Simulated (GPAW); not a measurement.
# ZnS (Wurtzite-2H): second-harmonic generation and kin

Aim: the second-order susceptibility of ZnS (Wurtzite-2H), which has no centre of inversion. The cell comes from an older database entry, whose edges can differ from later determinations, mostly by under a per cent.

Calculated with GPAW 26.7.0; DFT, LDA, plane-wave PAW (GPAW data sets), scalar-relativistic, independent-particle second-harmonic generation.

This is a report of a sequence of runs, with most program output left out.

The database entry behind the starting cell differs from later determinations by our own check (about 0.4 % short), so it need not match the best structure at ambient conditions.

## 1. Set-up

It takes space group P6_3mc (No. 186, hexagonal). The conventional cell has a = 3.811 Å, b = 3.811 Å, c = 6.234 Å, α = 90.00°, β = 90.00°, γ = 120.00°. Nearest to Zn lie 4 S at 2.31 to 2.40 Å. Nearest to S lie 4 Zn at 2.31 to 2.40 Å. Farther neighbours and most contacts between anions are not listed.

Structure file:

```
Zn S
1.0
     3.81100    0.00000    0.00000
    -1.90550    3.30042    0.00000
     0.00000    0.00000    6.23400
Zn S
2 2
Cartesian
  1.9055 1.1001 3.1170
  0.0000 2.2003 0.0000
  1.9055 1.1001 5.5171
  0.0000 2.2003 2.4001
```

## 2. Ground state

The self-consistent density comes first; it also tells whether there is a gap, which decides the occupations and the need for a Drude term.

This step: DFT, LDA, plane-wave PAW (GPAW data sets), scalar-relativistic, ground state (GPAW 26.7.0).

The input, gs.py:

```python
from ase import Atoms
from ase.dft.bandgap import bandgap
from gpaw import GPAW, PW, FermiDirac

atoms = Atoms(['Zn', 'Zn', 'S', 'S'],
              cell=[[3.810999999987, 0.000000000000, 0.000000000000],
                    [-1.905499999994, 3.300422813811, 0.000000000000],
                    [0.000000000000, 0.000000000000, 6.234000000000]],
              scaled_positions=[[0.666666666667, 0.333333333333, 0.500000000000],
                                [0.333333333333, 0.666666666667, 0.000000000000],
                                [0.666666666667, 0.333333333333, 0.885000000000],
                                [0.333333333333, 0.666666666667, 0.385000000000]],
              pbc=[True, True, True])
atoms.calc = GPAW(mode=PW(400), xc='LDA', kpts={'size': (9, 9, 4), 'gamma': True},
                  occupations=FermiDirac(0.05), maxiter=150, txt='gs.txt')
print('energy (eV)', atoms.get_potential_energy())
print('Fermi level (eV)', atoms.calc.get_fermi_level())
print('valence electrons', atoms.calc.get_number_of_electrons())
print('gap (eV)', bandgap(atoms.calc, output=None)[0])
print('direct gap (eV)', bandgap(atoms.calc, direct=True, output=None)[0])
atoms.calc.write('gs.gpw')
```

On the command line:

```sh
$ OMP_NUM_THREADS=1 python gs.py
```

Wall time 29 s (1 thread of Arm Neoverse V1, shared host); peak memory 0.17 GiB.

Read-outs, printed or worked out from the files:

* energy: -16.43 eV
* Fermi energy: 4.518 eV
* gap on the k-mesh: 1.990 eV
* direct gap on the mesh: 1.990 eV
* electrons: 36

There is a gap, 1.99 eV on this mesh (points off the mesh can give less).

## 3. Momentum matrix elements

First the matrix elements, on the mesh without point-group folding.

This step: DFT, LDA, plane-wave PAW (GPAW data sets), scalar-relativistic, bands at fixed density, momentum matrix elements (GPAW 26.7.0).

The input, nlo.py:

```python
from ase.dft.bandgap import bandgap
from gpaw import GPAW, FermiDirac
from gpaw.nlopt.matrixel import make_nlodata

calc = GPAW('gs.gpw').fixed_density(kpts={'size': (10, 10, 4), 'gamma': False}, nbands=40, convergence={'bands': 34},
                                    occupations=FermiDirac(0.001), symmetry={'point_group': False, 'time_reversal': True}, txt='nlo.txt')
print('gap (eV)', bandgap(calc, output=None)[0])
print('direct gap (eV)', bandgap(calc, direct=True, output=None)[0])
print('top band over the Fermi level (eV)', min(calc.get_eigenvalues(kpt=k)[33] for k in range(len(calc.get_ibz_k_points()))) - calc.get_fermi_level())
calc.write('nlo.gpw', mode='all')
make_nlodata('nlo.gpw', ni=6, nf=34).write('mml.npz')
```

On the command line:

```sh
$ OMP_NUM_THREADS=1 python nlo.py
```

It took 11 min on 1 thread; peak memory 0.43 GiB.

This step gave:

* direct gap on the mesh: 2.551 eV

## 4. Second-harmonic generation

The second-order response, which needs sums over three bands.

This step: DFT, LDA, plane-wave PAW (GPAW data sets), scalar-relativistic, independent-particle second-harmonic generation (GPAW 26.7.0).

The input, shg.py:

```python
import numpy as np
from gpaw.mpi import world
from gpaw.nlopt.basic import NLOData
from gpaw.nlopt.shg import get_shg

nlodata = NLOData.load('mml.npz', comm=world)
w = np.linspace(0.05, 6, 121)
for pol in ['xxz', 'zxx', 'zzz']:
    x = get_shg(nlodata, freqs=w, eta=0.05, pol=pol, eshift=0, gauge='lg', out_name=f'shg_{pol}.npy')
    np.savetxt(f'shg_{pol}.txt', np.c_[w, x[1].real * 1e12, x[1].imag * 1e12], fmt='%.5g', header='eV, Re and Im chi(2) in pm/V')
```

On the command line:

```sh
$ OMP_NUM_THREADS=1 python shg.py
```

Run time: 80 s. Hardware: 1 thread; peak memory 0.1 GiB.

Numbers from this step:

```
largest chi(2) component at low energy : 54.44 pm/V
largest chi(2) at a resonance          : 469.4 pm/V
```

Sum at mesh points, not converged in k. |χ(2)(−2ω;ω,ω)| against pump photon energy:

| pump photon energy (eV) | xxz (pm/V) | zxx (pm/V) | zzz (pm/V) |
| --- | --- | --- | --- |
| 0.2 | 24.0 | 24.8 | 55.1 |
| 0.4 | 25.0 | 25.8 | 57.2 |
| 0.6 | 26.9 | 27.6 | 61.1 |
| 0.8 | 30.2 | 30.7 | 67.7 |
| 1.0 | 36.4 | 36.0 | 79.1 |
| 1.2 | 54.2 | 46.4 | 106 |
| 1.4 | 45.9 | 81.7 | 115 |
| 1.6 | 54.0 | 54.7 | 136 |
| 1.8 | 54.5 | 46.2 | 117 |
| 2.0 | 76.8 | 60.8 | 188 |
| 2.2 | 55.2 | 74.9 | 296 |
| 2.4 | 90.0 | 98.5 | 352 |
| 2.6 | 90.9 | 120 | 363 |
| 2.8 | 101 | 83.1 | 328 |
| 3.0 | 83.8 | 103 | 366 |
| 3.2 | 131 | 54.2 | 373 |
| 3.4 | 229 | 217 | 252 |
| 3.6 | 123 | 169 | 295 |
| 3.8 | 82.6 | 140 | 176 |
| 4.0 | 127 | 133 | 349 |
| 4.2 | 122 | 48.6 | 235 |
| 4.4 | 194 | 96.6 | 189 |
| 4.6 | 176 | 145 | 318 |
| 4.8 | 156 | 89.6 | 469 |
| 5.0 | 82.2 | 80.1 | 114 |
| 5.2 | 18.5 | 102 | 133 |
| 5.4 | 17.9 | 48.9 | 43.1 |
| 5.6 | 19.1 | 66.8 | 11.8 |
| 5.8 | 78.9 | 54.1 | 91.6 |
| 6.0 | 43.1 | 43.6 | 78.5 |

## 5. Shift current

Without inversion, absorption moves charge within the cell, which gives a direct current under uniform light.

This step: DFT, LDA, plane-wave PAW (GPAW data sets), scalar-relativistic, independent-particle shift current (GPAW 26.7.0).

The input, shift.py:

```python
import numpy as np
from gpaw.mpi import world
from gpaw.nlopt.basic import NLOData
from gpaw.nlopt.shift import get_shift

nlodata = NLOData.load('mml.npz', comm=world)
w = np.linspace(0.0, 8, 121)
for pol in ['xxz', 'zxx', 'zzz']:
    x = get_shift(nlodata, freqs=w, eta=0.2, pol=pol, eshift=0, Etol=0.01, out_name=f'shift_{pol}.npy')
    np.savetxt(f'shift_{pol}.txt', np.c_[w, x[1].real * 1e6], fmt='%.5g', header='eV, sigma in uA/V^2')
```

On the command line:

```sh
$ OMP_NUM_THREADS=1 python shift.py
```

Wall time 2.7 s (1 thread); peak memory 0.1 GiB.

Numbers from this step:

```
largest shift conductivity in size : 47.50 uA/V²
```

Sum at mesh points, not converged in k. The shift-current conductivity by photon energy; values in uA/V²:

| photon energy (eV) | xxz | zxx | zzz |
| --- | --- | --- | --- |
| 0.00 | 0 | 0 | 0 |
| 0.25 | 0.0198 | 0.0235 | -0.0577 |
| 0.50 | 0.0407 | 0.0482 | -0.117 |
| 0.75 | 0.0640 | 0.0755 | -0.181 |
| 1.00 | 0.0913 | 0.107 | -0.251 |
| 1.25 | 0.125 | 0.147 | -0.333 |
| 1.50 | 0.170 | 0.200 | -0.431 |
| 1.75 | 0.232 | 0.279 | -0.560 |
| 2.00 | 0.328 | 0.412 | -0.748 |
| 2.25 | 0.496 | 0.711 | -1.10 |
| 2.50 | 0.845 | 1.54 | -2.02 |
| 2.75 | 1.37 | 2.15 | -2.77 |
| 3.00 | 3.14 | 3.13 | -3.06 |
| 3.25 | 8.99 | 6.95 | -2.36 |
| 3.50 | 7.53 | 5.05 | -3.66 |
| 3.75 | 6.42 | 2.91 | -4.54 |
| 4.00 | 4.96 | 3.58 | -7.45 |
| 4.25 | 4.31 | 2.75 | -13.8 |
| 4.50 | 3.13 | 1.76 | -26.6 |
| 4.75 | 3.19 | 2.29 | -36.4 |
| 5.00 | 1.74 | 0.905 | -44.5 |
| 5.25 | 3.39 | 7.45 | -47.4 |
| 5.50 | 5.06 | 10.6 | -43.1 |
| 5.75 | 5.26 | 15.7 | -44.2 |
| 6.00 | 3.60 | 12.1 | -43.8 |
| 6.25 | 1.66 | 7.58 | -46.0 |
| 6.50 | -0.600 | 4.56 | -46.1 |
| 6.75 | -6.25 | 15.2 | -34.7 |
| 7.00 | -1.59 | 19.2 | -28.5 |
| 7.25 | 1.87 | 14.5 | -21.7 |
| 7.50 | 5.16 | 11.6 | -19.7 |
| 7.75 | 8.24 | 10.3 | -20.6 |
| 8.00 | 8.97 | 10.2 | -15.0 |

## 6. Velocity gauge

The velocity gauge, for one component; compare its broadening with the earlier run's before reading heights.

This step: DFT, LDA, plane-wave PAW (GPAW data sets), scalar-relativistic, independent-particle second-harmonic generation (GPAW 26.7.0).

The input, shg.py:

```python
import numpy as np
from gpaw.mpi import world
from gpaw.nlopt.basic import NLOData
from gpaw.nlopt.shg import get_shg

nlodata = NLOData.load('mml.npz', comm=world)
w = np.linspace(0.05, 6, 121)
for pol in ['xxz']:
    x = get_shg(nlodata, freqs=w, eta=0.15, pol=pol, eshift=0, gauge='vg', out_name=f'shg_{pol}.npy')
    np.savetxt(f'shg_{pol}.txt', np.c_[w, x[1].real * 1e12, x[1].imag * 1e12], fmt='%.5g', header='eV, Re and Im chi(2) in pm/V')
```

On the command line:

```sh
$ OMP_NUM_THREADS=1 python shg.py
```

The job ended after 39 s (1 thread; peak memory 0.1 GiB).

This step gave:

| Property | Result |
| --- | --- |
| largest chi(2) component at low energy | 23.57 pm/V |
| largest chi(2) at a resonance | 133.1 pm/V |

Sum at mesh points, not converged in k. |χ(2)(−2ω;ω,ω)|, xxz against pump photon energy:

pump photon energy (eV), |χ(2)(−2ω;ω,ω)|, xxz (pm/V) and a bar:
```
      0.2         24 ###
      0.4         25 ###
      0.6         27 ####
      0.8         30 #####
      1.0         35 ######
      1.2         43 ########
      1.4         42 ########
      1.6         46 #########
      1.8         54 ###########
      2.0         62 #############
      2.2         61 #############
      2.4         71 ###############
      2.6         78 #################
      2.8         84 ###################
      3.0         63 #############
      3.2         75 ################
      3.4        111 #########################
      3.6        106 ########################
      3.8         91 ####################
      4.0         94 #####################
      4.2         98 ######################
      4.4        128 ##############################
      4.6        129 ##############################
      4.8         97 ######################
      5.0         46 #########
      5.2         11 
      5.4         16 #
      5.6         26 ####
      5.8         39 #######
      6.0         31 #####
```

The low-energy χ(2) xxz goes from 23.7 to 23.6 pm/V, at about the same cost with the bands' step included (this step alone took 39 s, against 80 s).

## 7. What came out

| Property | Result |
| --- | --- |
| largest chi(2) component at low energy (second-harmonic generation, zzz) | 54.4 pm/V |
| largest shift conductivity in size (shift current) | 47.5 uA/V² |
| largest chi(2) component at low energy (velocity gauge, xxz) | 23.6 pm/V |

In words: χ(2) at low energy, read on the largest component that both runs hold, changes by under 1 % in “velocity gauge”. The largest component at low energy is 54.4 pm/V; the highest resonance of the components run reaches 469 pm/V on the program's fine grid, a height that hangs on mesh and broadening. The velocity gauge needs far more bands than the length gauge, so a difference between the two shows the truncation of the band sum. Heights and fine structure depend on the k-mesh and the broadening typed. These are independent-particle sums without local fields or excitons, and a gap that is too small makes χ(2) too large. Second-order sums converge slowly in k, and this mesh is coarse, so single components can be off by a large factor.

[Machine, clock and banner lines and Python warnings are left out of the logs.]

[Logs are printed without paths, hosts, clocks, repeated set-up lines and the standing remarks that a program may print on its own settings, such as how far it seeks lower states.]

[Hosts, paths, dates, database ids (printed as entryN), source tags and the programs' standing remarks are cut or masked in the printed files.]
